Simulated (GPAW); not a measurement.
# P K-edge XANES of AlP (F-43m), part 3 of 3

How does the P K edge of AlP (F-43m) move when the bonds are compressed or stretched?

GPAW 26.7.0; X-ray absorption from dipole matrix elements to empty bands, plane-wave PAW LDA.

So far. Step 4 (Spectrum with FCH, P atom 1): The hole costs E(hole) − E(ground) = 2140.95 eV, and the lowest empty level of the hole cell on the spectrum's mesh lies at 5.47 eV, which puts the zero at 2146.41 eV. One term is added: -15.84 eV, since the hole is spin-paired here and a spin-polarised one costs that much less in the free atom (computed apart). The photon energy is then 2130.57 eV.

The database entry behind the starting cell differs from later determinations by our own check (0.1 to 0.3 % short, probably kX units), so it need not match the best structure at ambient conditions.

**8. Spectrum with FCH, P atom 1**

Shorter bonds are expected to push antibonding states and scattering resonances up, and longer ones down; the cell is scaled to test that.

Changed against the first core-hole run: volume scale from 1 to 0.97.

File xas.py:

```python
import numpy as np
from ase import Atoms
from ase.parallel import parprint, paropen
from gpaw import GPAW, PW, FermiDirac, Mixer, MixerDif, setup_paths
from gpaw.test import gen
setup_paths.insert(0, '.')
gen('P', name='fch1s', xcname='LDA', corehole=(1, 0, 1), write_xml=True)
from gpaw.mpi import world
world.barrier()

atoms = Atoms('P4Al4',
    cell=[[0, -5.39593563, 0],
     [-5.39593563, 0, 0],
     [0, 0, -5.39593563]],
    scaled_positions=[[0.25, 0.25, 0.25],
     [0.75, 0.25, 0.75],
     [0.25, 0.75, 0.75],
     [0.75, 0.75, 0.25],
     [0, 0, 0],
     [0.5, 0, 0.5],
     [0, 0.5, 0.5],
     [0.5, 0.5, 0]],
    pbc=True)
atoms.calc = calc = GPAW(legacy_gpaw=True, mode=PW(430, force_complex_dtype=True), xc='LDA', setups={0: 'fch1s'},
    kpts={'size': (3, 3, 3), 'gamma': True}, occupations=FermiDirac(0.02),
    charge=0, mixer=Mixer(0.1, 5, 50), maxiter=150,
    convergence={'density': 0.0001, 'eigenstates': 1e-6}, txt='scf.txt')
energy = atoms.get_potential_energy() + calc.get_reference_energy()
ef = calc.get_fermi_level()
out = dict(energy=energy, fermi=ef, forces=atoms.get_forces().tolist())
parprint(f'all-electron energy {energy:.4f} eV, Fermi level {ef:.4f} eV')
ev = np.array([[calc.get_eigenvalues(k, s) for k in range(len(calc.get_ibz_k_points()))] for s in range(calc.get_number_of_spins())])
out['homo'], out['lumo'], out['counts'] = ev[ev < ef].max(), ev[ev > ef].min(), sorted(set((ev < ef).sum((0, 2)).tolist()))
out['filled'] = (ev[:, 0] < ef).sum(1).tolist()

from ase.units import Ha
from gpaw.xas import dipole_matrix_elements
nb = int(calc.get_number_of_electrons() / 2) + 96
top, nb = nb, nb + 8 + nb // 12
nscf = calc.fixed_density(kpts={'size': (5, 5, 5), 'gamma': True}, nbands=nb,
    convergence={'bands': top, 'eigenstates': 5e-3}, maxiter=60, txt='nscf.txt')
cell = atoms.cell.array
ops = [cell.T @ U.T @ np.linalg.inv(cell.T) for U in nscf.wfs.kd.symmetry.op_scc]
filled = [16]  # bands filled in the ground state, by spin
E = np.arange(-6, 34, 0.1)
fwhm = np.interp(E, [4, 25], [0.9, 3.5])
Y, X, zero, highest = 0, 0, 1e9, 1e9
for spin in range(nscf.get_number_of_spins()):
    wfs = nscf.wfs
    mine = wfs.bd.get_slice()  # this rank's bands
    A = dipole_matrix_elements(wfs.setups[0])
    eps = np.zeros((wfs.kd.nibzkpts, nb))
    d = np.zeros((3, A.shape[1], wfs.kd.nibzkpts, nb), complex)
    for kpt in wfs.kpt_u:
        if kpt.s == spin and 0 in kpt.P_ani:
            eps[kpt.k, mine] = kpt.eps_n * Ha
            d[:, :, kpt.k, mine] = (kpt.weight * wfs.nspins / 2) ** 0.5 * np.inner(A, kpt.P_ani[0])
    world.sum(eps)
    world.sum(d)
    T = np.einsum('amkn,bmkn->abkn', d, d.conj()).real
    T = sum(np.einsum('ai,ijkn,bj->abkn', R, T, R) for R in ops) / len(ops)
    empty = np.ones_like(eps, bool) & (np.arange(nb) >= filled[spin])
    zero, highest = min(zero, eps[empty].min()), min(highest, eps[:, top - 1].min())
    lines = [(eps, T, empty)] if spin == 0 else lines + [(eps, T, empty)]
for eps, T, empty in lines:
    f = np.einsum('aakn->akn', T).reshape(3, -1)
    x = eps.ravel() - zero
    w = np.interp(x, E, fwhm) / 2.35482
    g = np.exp(-0.5 * ((E[:, None] - x) / w) ** 2) / (w * (2 * np.pi) ** 0.5)
    Y = Y + (f * empty.ravel()) @ g.T
    X = X + (f * ~empty.ravel()) @ g.T
out.update(E=E.round(2).tolist(), xas=Y.tolist(), xes=X.tolist(), zero=zero, valid=highest - zero, nk=len(eps), nb=nb)
for i in range(0, len(E), 10):
    parprint(f'{E[i]:7.2f}', *(f'{v:10.3e}' for v in Y[:, i]))
import json
with paropen('out.json', 'w') as f:
    json.dump(out, f)
```

On the command line:

```bash
OMP_NUM_THREADS=1 mpirun -n 4 gpaw python xas.py
```

Numbers of over 12 decimals in the logs are rounded to 6 here.

Log:

```text
Input parameters:
  convergence: {density: 0.0001,
                eigenstates: 1e-06}
  kpts: {gamma: True,
         size: (3, 3, 3)}
  maxiter: 150
  mixer: {backend: pulay,
          beta: 0.1,
          method: separate,
          nmaxold: 5,
          weight: 50}
  mode: {ecut: 430.0,
         force_complex_dtype: True,
         name: pw}
  occupations: {fixmagmom: False,
                name: fermi-dirac,
[...]
*p    :     0.374316
*d    :     0.000000
--------------------------------

Diagonalizing with gridspacing h=0.050

state   all-electron     PAW
-------------------------------
3s:      -0.984498    -0.984928
3p:      -0.625684    -0.626173
*d:                   -0.152187
*f:                   -0.017358
-------------------------------
all-electron energy -61308.9684 eV, Fermi level 4.7081 eV
[...]
32.00  2.123e-06  2.123e-06  2.123e-06
  33.00  1.903e-06  1.903e-06  1.903e-06
[key lines of the parts left out:]
Converged after 15 iterations.
Dipole moment: (0.207570, 0.207570, 0.207570) |e|*Ang
Free energy:    -62.421131
Fermi level: 4.70809
```

Elapsed: 22 s, on 4 MPI ranks of Intel Xeon Platinum 8559C (Emerald Rapids), shared host; peak memory 0.26 GiB.

| E (eV) | first run | this run |
| --- | --- | --- |
| -2.0 | 0.00 | 0.00 |
| -1.0 | 0.00 | 0.00 |
| 0.0 | 0.02 | 0.02 |
| 1.0 | 0.48 | 0.38 |
| 2.0 | 1.12 | 1.09 |
| 3.0 | 1.18 | 1.06 |
| 4.0 | 1.44 | 1.48 |
| 5.0 | 1.37 | 1.32 |
| 6.0 | 1.32 | 1.36 |
| 7.0 | 1.37 | 1.31 |
| 8.0 | 1.08 | 1.17 |
| 9.0 | 0.90 | 0.93 |
| 10.0 | 0.82 | 0.90 |
| 11.0 | 0.83 | 0.80 |
| 12.0 | 1.08 | 1.05 |
| 13.0 | 1.05 | 1.09 |
| 14.0 | 0.91 | 0.95 |
| 15.0 | 0.89 | 0.90 |
| 16.0 | 0.91 | 0.92 |
| 17.0 | 0.90 | 0.91 |
| 18.0 | 0.92 | 0.93 |
| 19.0 | 0.87 | 0.91 |
| 20.0 | 0.77 | 0.82 |
| 21.0 | 0.67 | 0.71 |
| 22.0 | 0.61 | 0.63 |
| 23.0 | 0.67 | 0.62 |
| 24.0 | 0.83 | 0.73 |
| 25.0 | 0.96 | 0.90 |
| 26.0 | 0.97 | 1.00 |
| 27.0 | 0.92 | 0.98 |
| 28.0 | 0.87 | 0.92 |
| 29.0 | 0.79 | 0.86 |

Against the first run the r.m.s. difference is 5 %. The highest intensity below 16 eV goes from 3.6 eV (1.66) to 3.7 eV (1.61).

The photon energy of the zero moves by -0.07 eV.

**9. Supercell without a hole, the energy reference**

The cell changes for the next run, so it gets a reference energy of its own.

The cell differs from the one that the last finished run ended in (a 5.396 → 5.505 Å, b 5.396 → 5.505 Å, c 5.396 → 5.505 Å).

File scf.py:

```python
import numpy as np
from ase import Atoms
from ase.parallel import parprint, paropen
from gpaw import GPAW, PW, FermiDirac, Mixer, MixerDif, setup_paths
from gpaw.test import gen
setup_paths.insert(0, '.')
gen('P', name='nch1s', xcname='LDA', corehole=(1, 0, 0), write_xml=True)
from gpaw.mpi import world
world.barrier()

atoms = Atoms('P4Al4',
    cell=[[0, -5.50497381, 0],
     [-5.50497381, 0, 0],
     [0, 0, -5.50497381]],
    scaled_positions=[[0.25, 0.25, 0.25],
     [0.75, 0.25, 0.75],
     [0.25, 0.75, 0.75],
     [0.75, 0.75, 0.25],
     [0, 0, 0],
     [0.5, 0, 0.5],
     [0, 0.5, 0.5],
     [0.5, 0.5, 0]],
    pbc=True)
atoms.calc = calc = GPAW(legacy_gpaw=True, mode=PW(430, force_complex_dtype=True), xc='LDA', setups={0: 'nch1s'},
    kpts={'size': (3, 3, 3), 'gamma': True}, occupations=FermiDirac(0.02),
    charge=0, mixer=Mixer(0.1, 5, 50), maxiter=150,
    convergence={'density': 0.0001, 'eigenstates': 1e-6}, txt='scf.txt')
energy = atoms.get_potential_energy() + calc.get_reference_energy()
ef = calc.get_fermi_level()
out = dict(energy=energy, fermi=ef, forces=atoms.get_forces().tolist())
parprint(f'all-electron energy {energy:.4f} eV, Fermi level {ef:.4f} eV')
ev = np.array([[calc.get_eigenvalues(k, s) for k in range(len(calc.get_ibz_k_points()))] for s in range(calc.get_number_of_spins())])
out['homo'], out['lumo'], out['counts'] = ev[ev < ef].max(), ev[ev > ef].min(), sorted(set((ev < ef).sum((0, 2)).tolist()))
out['filled'] = (ev[:, 0] < ef).sum(1).tolist()
import json
with paropen('out.json', 'w') as f:
    json.dump(out, f)
```

On the command line:

```bash
OMP_NUM_THREADS=1 mpirun -n 4 gpaw python scf.py
```

Log:

```text
Input parameters:
  convergence: {density: 0.0001,
                eigenstates: 1e-06}
  kpts: {gamma: True,
         size: (3, 3, 3)}
  maxiter: 150
  mixer: {backend: pulay,
          beta: 0.1,
          method: separate,
          nmaxold: 5,
          weight: 50}
  mode: {ecut: 430.0,
         force_complex_dtype: True,
         name: pw}
  occupations: {fixmagmom: False,
                name: fermi-dirac,
[...]
--------------------------------
3s(2) :    -0.515028     1.126397
*s    :     0.484972
3p(3) :    -0.205646     1.006802
*p    :     0.794354
*d    :     0.000000
--------------------------------

Diagonalizing with gridspacing h=0.050

state   all-electron     PAW
-------------------------------
3s:      -0.515028    -0.515337
3p:      -0.205646    -0.205904
*d:                    0.038554
*f:                    0.072541
-------------------------------
all-electron energy -63449.5664 eV, Fermi level 4.3479 eV
[key lines of the parts left out:]
Converged after 12 iterations.
Dipole moment: (-0.000044, -0.000044, -0.000044) |e|*Ang
Free energy:    -45.457893
Fermi level: 4.34789
```

Wall time 4.4 s (4 MPI ranks); peak memory 0.19 GiB; 17 s of CPU time.

Reference energy: -63449.566 eV with the cores included.

**10. Spectrum with FCH, P atom 1**

Shorter bonds are expected to push antibonding states and scattering resonances up, and longer ones down; the cell is scaled to test that.

Changed against the first core-hole run: volume scale from 1 to 1.03.

Changes to xas.py since step 8:

```diff
@@ -11,5 +11,5 @@
 atoms = Atoms('P4Al4',
-    cell=[[0, -5.39593563, 0],
-     [-5.39593563, 0, 0],
-     [0, 0, -5.39593563]],
+    cell=[[0, -5.50497381, 0],
+     [-5.50497381, 0, 0],
+     [0, 0, -5.50497381]],
     scaled_positions=[[0.25, 0.25, 0.25],
@@ -37,3 +37,3 @@
 from gpaw.xas import dipole_matrix_elements
-nb = int(calc.get_number_of_electrons() / 2) + 96
+nb = int(calc.get_number_of_electrons() / 2) + 102
 top, nb = nb, nb + 8 + nb // 12
```

On the command line:

```bash
OMP_NUM_THREADS=1 mpirun -n 4 gpaw python xas.py
```

Log:

```text
Input parameters:
  convergence: {density: 0.0001,
                eigenstates: 1e-06}
  kpts: {gamma: True,
         size: (3, 3, 3)}
  maxiter: 150
  mixer: {backend: pulay,
          beta: 0.1,
          method: separate,
          nmaxold: 5,
          weight: 50}
  mode: {ecut: 430.0,
         force_complex_dtype: True,
         name: pw}
  occupations: {fixmagmom: False,
                name: fermi-dirac,
[...]
*p    :     0.374316
*d    :     0.000000
--------------------------------

Diagonalizing with gridspacing h=0.050

state   all-electron     PAW
-------------------------------
3s:      -0.984498    -0.984928
3p:      -0.625684    -0.626173
*d:                   -0.152187
*f:                   -0.017358
-------------------------------
all-electron energy -61308.3239 eV, Fermi level 4.1519 eV
[...]
32.00  1.939e-06  1.939e-06  1.939e-06
  33.00  2.049e-06  2.049e-06  2.049e-06
[key lines of the parts left out:]
Converged after 16 iterations.
Dipole moment: (0.208593, 0.208593, 0.208593) |e|*Ang
Free energy:    -61.776579
Fermi level: 4.15188
```

Run time: 24 s. Hardware: 4 MPI ranks; peak memory 0.27 GiB.

| E (eV) | first run | this run |
| --- | --- | --- |
| -2.0 | 0.00 | 0.00 |
| -1.0 | 0.00 | 0.00 |
| 0.0 | 0.02 | 0.03 |
| 1.0 | 0.48 | 0.60 |
| 2.0 | 1.12 | 1.15 |
| 3.0 | 1.18 | 1.32 |
| 4.0 | 1.44 | 1.42 |
| 5.0 | 1.37 | 1.38 |
| 6.0 | 1.32 | 1.31 |
| 7.0 | 1.37 | 1.39 |
| 8.0 | 1.08 | 1.00 |
| 9.0 | 0.90 | 0.86 |
| 10.0 | 0.82 | 0.76 |
| 11.0 | 0.83 | 0.88 |
| 12.0 | 1.08 | 1.10 |
| 13.0 | 1.05 | 1.00 |
| 14.0 | 0.91 | 0.88 |
| 15.0 | 0.89 | 0.89 |
| 16.0 | 0.91 | 0.90 |
| 17.0 | 0.90 | 0.90 |
| 18.0 | 0.92 | 0.91 |
| 19.0 | 0.87 | 0.83 |
| 20.0 | 0.77 | 0.72 |
| 21.0 | 0.67 | 0.64 |
| 22.0 | 0.61 | 0.63 |
| 23.0 | 0.67 | 0.75 |
| 24.0 | 0.83 | 0.90 |
| 25.0 | 0.96 | 0.96 |
| 26.0 | 0.97 | 0.92 |
| 27.0 | 0.92 | 0.87 |
| 28.0 | 0.87 | 0.82 |
| 29.0 | 0.79 | 0.73 |

The scaled spectrum changes by 5 % r.m.s. The highest intensity below 16 eV goes from 3.6 eV (1.66) to 3.5 eV (1.72).

The photon energy of the zero moves by +0.06 eV.

**11. Reference energy of the supercell**

The cell changes for the next run, so it gets a reference energy of its own.

The cell differs from the one that the last finished run ended in (a 5.505 → 5.558 Å, b 5.505 → 5.558 Å, c 5.505 → 5.558 Å).

Changes to scf.py since step 9:

```diff
@@ -11,5 +11,5 @@
 atoms = Atoms('P4Al4',
-    cell=[[0, -5.50497381, 0],
-     [-5.50497381, 0, 0],
-     [0, 0, -5.50497381]],
+    cell=[[0, -5.5579095, 0],
+     [-5.5579095, 0, 0],
+     [0, 0, -5.5579095]],
     scaled_positions=[[0.25, 0.25, 0.25],
```

On the command line:

```bash
OMP_NUM_THREADS=1 mpirun -n 4 gpaw python scf.py
```

Log:

```text
Input parameters:
  convergence: {density: 0.0001,
                eigenstates: 1e-06}
  kpts: {gamma: True,
         size: (3, 3, 3)}
  maxiter: 150
  mixer: {backend: pulay,
          beta: 0.1,
          method: separate,
          nmaxold: 5,
          weight: 50}
  mode: {ecut: 430.0,
         force_complex_dtype: True,
         name: pw}
  occupations: {fixmagmom: False,
                name: fermi-dirac,
[...]
--------------------------------
3s(2) :    -0.515028     1.126397
*s    :     0.484972
3p(3) :    -0.205646     1.006802
*p    :     0.794354
*d    :     0.000000
--------------------------------

Diagonalizing with gridspacing h=0.050

state   all-electron     PAW
-------------------------------
3s:      -0.515028    -0.515337
3p:      -0.205646    -0.205904
*d:                    0.038554
*f:                    0.072541
-------------------------------
all-electron energy -63449.4409 eV, Fermi level 4.0990 eV
[key lines of the parts left out:]
Converged after 12 iterations.
Dipole moment: (-0.000060, -0.000060, -0.000060) |e|*Ang
Free energy:    -45.332444
Fermi level: 4.09903
```

Wall time 4.7 s (4 MPI ranks); peak memory 0.19 GiB; 18 s of CPU time.

Reference energy: -63449.441 eV with the cores included.

**12. Spectrum with FCH, P atom 1**

Shorter bonds are expected to push antibonding states and scattering resonances up, and longer ones down; the cell is scaled to test that.

Changed against the first core-hole run: volume scale from 1 to 1.06.

Changes to xas.py since step 10:

```diff
@@ -11,5 +11,5 @@
 atoms = Atoms('P4Al4',
-    cell=[[0, -5.50497381, 0],
-     [-5.50497381, 0, 0],
-     [0, 0, -5.50497381]],
+    cell=[[0, -5.5579095, 0],
+     [-5.5579095, 0, 0],
+     [0, 0, -5.5579095]],
     scaled_positions=[[0.25, 0.25, 0.25],
@@ -37,3 +37,3 @@
 from gpaw.xas import dipole_matrix_elements
-nb = int(calc.get_number_of_electrons() / 2) + 102
+nb = int(calc.get_number_of_electrons() / 2) + 105
 top, nb = nb, nb + 8 + nb // 12
```

On the command line:

```bash
OMP_NUM_THREADS=1 mpirun -n 4 gpaw python xas.py
```

Log:

```text
Input parameters:
  convergence: {density: 0.0001,
                eigenstates: 1e-06}
  kpts: {gamma: True,
         size: (3, 3, 3)}
  maxiter: 150
  mixer: {backend: pulay,
          beta: 0.1,
          method: separate,
          nmaxold: 5,
          weight: 50}
  mode: {ecut: 430.0,
         force_complex_dtype: True,
         name: pw}
  occupations: {fixmagmom: False,
                name: fermi-dirac,
[...]
*p    :     0.374316
*d    :     0.000000
--------------------------------

Diagonalizing with gridspacing h=0.050

state   all-electron     PAW
-------------------------------
3s:      -0.984498    -0.984928
3p:      -0.625684    -0.626173
*d:                   -0.152187
*f:                   -0.017358
-------------------------------
all-electron energy -61307.9191 eV, Fermi level 3.8836 eV
[...]
32.00  2.001e-06  2.001e-06  2.001e-06
  33.00  2.229e-06  2.229e-06  2.229e-06
[key lines of the parts left out:]
Converged after 15 iterations.
Dipole moment: (0.208080, 0.208080, 0.208080) |e|*Ang
Free energy:    -61.371806
Fermi level: 3.88362
```

The job ended after 26 s (4 MPI ranks; peak memory 0.27 GiB).

| E (eV) | first run | this run |
| --- | --- | --- |
| -2.0 | 0.00 | 0.00 |
| -1.0 | 0.00 | 0.00 |
| 0.0 | 0.02 | 0.03 |
| 1.0 | 0.48 | 0.71 |
| 2.0 | 1.12 | 1.18 |
| 3.0 | 1.18 | 1.45 |
| 4.0 | 1.44 | 1.41 |
| 5.0 | 1.37 | 1.36 |
| 6.0 | 1.32 | 1.32 |
| 7.0 | 1.37 | 1.38 |
| 8.0 | 1.08 | 0.94 |
| 9.0 | 0.90 | 0.81 |
| 10.0 | 0.82 | 0.73 |
| 11.0 | 0.83 | 0.94 |
| 12.0 | 1.08 | 1.09 |
| 13.0 | 1.05 | 0.95 |
| 14.0 | 0.91 | 0.86 |
| 15.0 | 0.89 | 0.89 |
| 16.0 | 0.91 | 0.89 |
| 17.0 | 0.90 | 0.91 |
| 18.0 | 0.92 | 0.89 |
| 19.0 | 0.87 | 0.80 |
| 20.0 | 0.77 | 0.69 |
| 21.0 | 0.67 | 0.62 |
| 22.0 | 0.61 | 0.67 |
| 23.0 | 0.67 | 0.82 |
| 24.0 | 0.83 | 0.94 |
| 25.0 | 0.96 | 0.93 |
| 26.0 | 0.97 | 0.88 |
| 27.0 | 0.92 | 0.83 |
| 28.0 | 0.87 | 0.77 |
| 29.0 | 0.79 | 0.66 |

The scaled spectrum changes by 10 % r.m.s. The highest intensity below 16 eV goes from 3.6 eV (1.66) to 3.5 eV (1.76).

The photon energy of the zero moves by +0.09 eV.

**13. The volumes side by side**

| volume | nearest distance (Å) | shift of the zero (eV) | maximum 1 (eV above own zero) | maximum 2 (eV above own zero) | maximum 3 (eV above own zero) | maximum 4 (eV above own zero) |
| --- | --- | --- | --- | --- | --- | --- |
| 0.94 | 2.312 | -0.16 | 1.9 | 3.8 | 5.7 | 7.6 |
| 0.97 | 2.337 | -0.07 | 1.8 | 3.7 | 5.5 | 7.4 |
| 1 | 2.360 | +0.00 | 1.8 | 3.6 | 5.3 | 7.1 |
| 1.03 | 2.384 | +0.06 | 1.7 | 3.5 | 5.2 | 6.9 |
| 1.06 | 2.407 | +0.09 | 1.6 | 3.5 | 5.1 | 6.7 |

The curves, each shifted by its zero's change so that they share one photon-energy axis, counted from the zero at V × 1:

| E (eV) | V × 0.94 | V × 0.97 | V × 1 | V × 1.03 | V × 1.06 |
| --- | --- | --- | --- | --- | --- |
| -2.0 | 0.00 | 0.00 | 0.00 | 0.00 | 0.00 |
| -1.0 | 0.00 | 0.00 | 0.00 | 0.00 | 0.00 |
| 0.0 | 0.03 | 0.03 | 0.02 | 0.02 | 0.02 |
| 1.0 | 0.42 | 0.45 | 0.48 | 0.53 | 0.59 |
| 2.0 | 1.04 | 1.08 | 1.12 | 1.17 | 1.21 |
| 3.0 | 1.05 | 1.11 | 1.18 | 1.26 | 1.34 |
| 4.0 | 1.38 | 1.41 | 1.44 | 1.46 | 1.48 |
| 5.0 | 1.33 | 1.36 | 1.37 | 1.37 | 1.35 |
| 6.0 | 1.38 | 1.35 | 1.32 | 1.31 | 1.32 |
| 7.0 | 1.28 | 1.33 | 1.37 | 1.39 | 1.40 |
| 8.0 | 1.19 | 1.13 | 1.08 | 1.02 | 0.97 |
| 9.0 | 0.94 | 0.93 | 0.90 | 0.87 | 0.82 |
| 10.0 | 0.96 | 0.89 | 0.82 | 0.77 | 0.74 |
| 11.0 | 0.82 | 0.81 | 0.83 | 0.86 | 0.91 |
| 12.0 | 1.03 | 1.06 | 1.08 | 1.10 | 1.10 |
| 13.0 | 1.11 | 1.08 | 1.05 | 1.01 | 0.96 |
| 14.0 | 0.99 | 0.94 | 0.91 | 0.88 | 0.86 |
| 15.0 | 0.91 | 0.90 | 0.89 | 0.89 | 0.89 |
| 16.0 | 0.93 | 0.92 | 0.91 | 0.90 | 0.89 |
| 17.0 | 0.92 | 0.91 | 0.90 | 0.90 | 0.90 |
| 18.0 | 0.94 | 0.93 | 0.92 | 0.91 | 0.90 |
| 19.0 | 0.93 | 0.90 | 0.87 | 0.84 | 0.81 |
| 20.0 | 0.85 | 0.81 | 0.77 | 0.73 | 0.70 |
| 21.0 | 0.75 | 0.70 | 0.67 | 0.64 | 0.63 |
| 22.0 | 0.65 | 0.62 | 0.61 | 0.63 | 0.66 |
| 23.0 | 0.60 | 0.62 | 0.67 | 0.74 | 0.81 |
| 24.0 | 0.67 | 0.75 | 0.83 | 0.89 | 0.93 |
| 25.0 | 0.84 | 0.91 | 0.96 | 0.96 | 0.94 |
| 26.0 | 0.99 | 1.00 | 0.97 | 0.93 | 0.88 |
| 27.0 | 1.03 | 0.97 | 0.92 | 0.87 | 0.83 |
| 28.0 | 0.98 | 0.91 | 0.87 | 0.82 | 0.77 |
| 29.0 | 0.91 | 0.85 | 0.79 | 0.73 | 0.67 |

**14. Outcome**

```json
{"absorber and edge": "P K, atom 1 of the ground-state input (counted from 1)", "surroundings": "4 Al at 2.36 Å (tetrahedral, site symmetry -43m)", "highest intensity below 16 eV": "3.6 eV above the zero, height 1.66", "photon energy of the zero, with the added terms": "2130.6 eV (raw 2146.4 eV; LDA puts this hole about 8 eV below PBE, itself good to a few eV)"}
```

What this shows: From V × 0.94 to V × 1.06 the nearest distance grows by 0.094 Å and the zero moves by +0.25 eV. Above their own zero, the maxima move from 1.9 to 1.6 eV, from 3.8 to 3.5 eV, from 5.7 to 5.1 eV and from 7.6 to 6.7 eV. The P K edge of atom 1, with 4 Al at 2.36 Å (tetrahedral, site symmetry -43m), has its highest intensity of the first 16 eV at 3.6 eV above the zero, near 2134 eV in photon energy (LDA puts this hole about 8 eV below PBE, itself good to a few eV), 1.7 times the mean level of the first 20 eV (Gaussian full width 0.9 eV up to 4 eV, rising linearly to 3.5 eV at 25 eV). The holes are only 5.5 Å apart, so the shape is probably not converged with cell size; no larger cell was run here. The mesh is coarse (0.23 Å⁻¹ between points), so small maxima may be mesh ripples. The structure is a published determination, not relaxed.

[Banner, clock and machine lines of the logs are left out without a mark of their own.]

[Logs are printed without paths, hosts, clocks, repeated set-up lines and the standing remarks that a program may print on its own settings, such as how far it seeks lower states.]

[Hosts, paths, dates, database ids (printed as entryN), source tags and the programs' standing remarks are cut or masked in the printed files.]

[Lists of maxima count a maximum above −3 eV only where it reaches 4 % of the highest in the window and stands out from its surroundings by 2 % of it (1.5 % where it reaches 55 %); shoulders and weaker maxima are passed over, and of the rest the first, up to two pre-edge ones and the few strongest are named.]
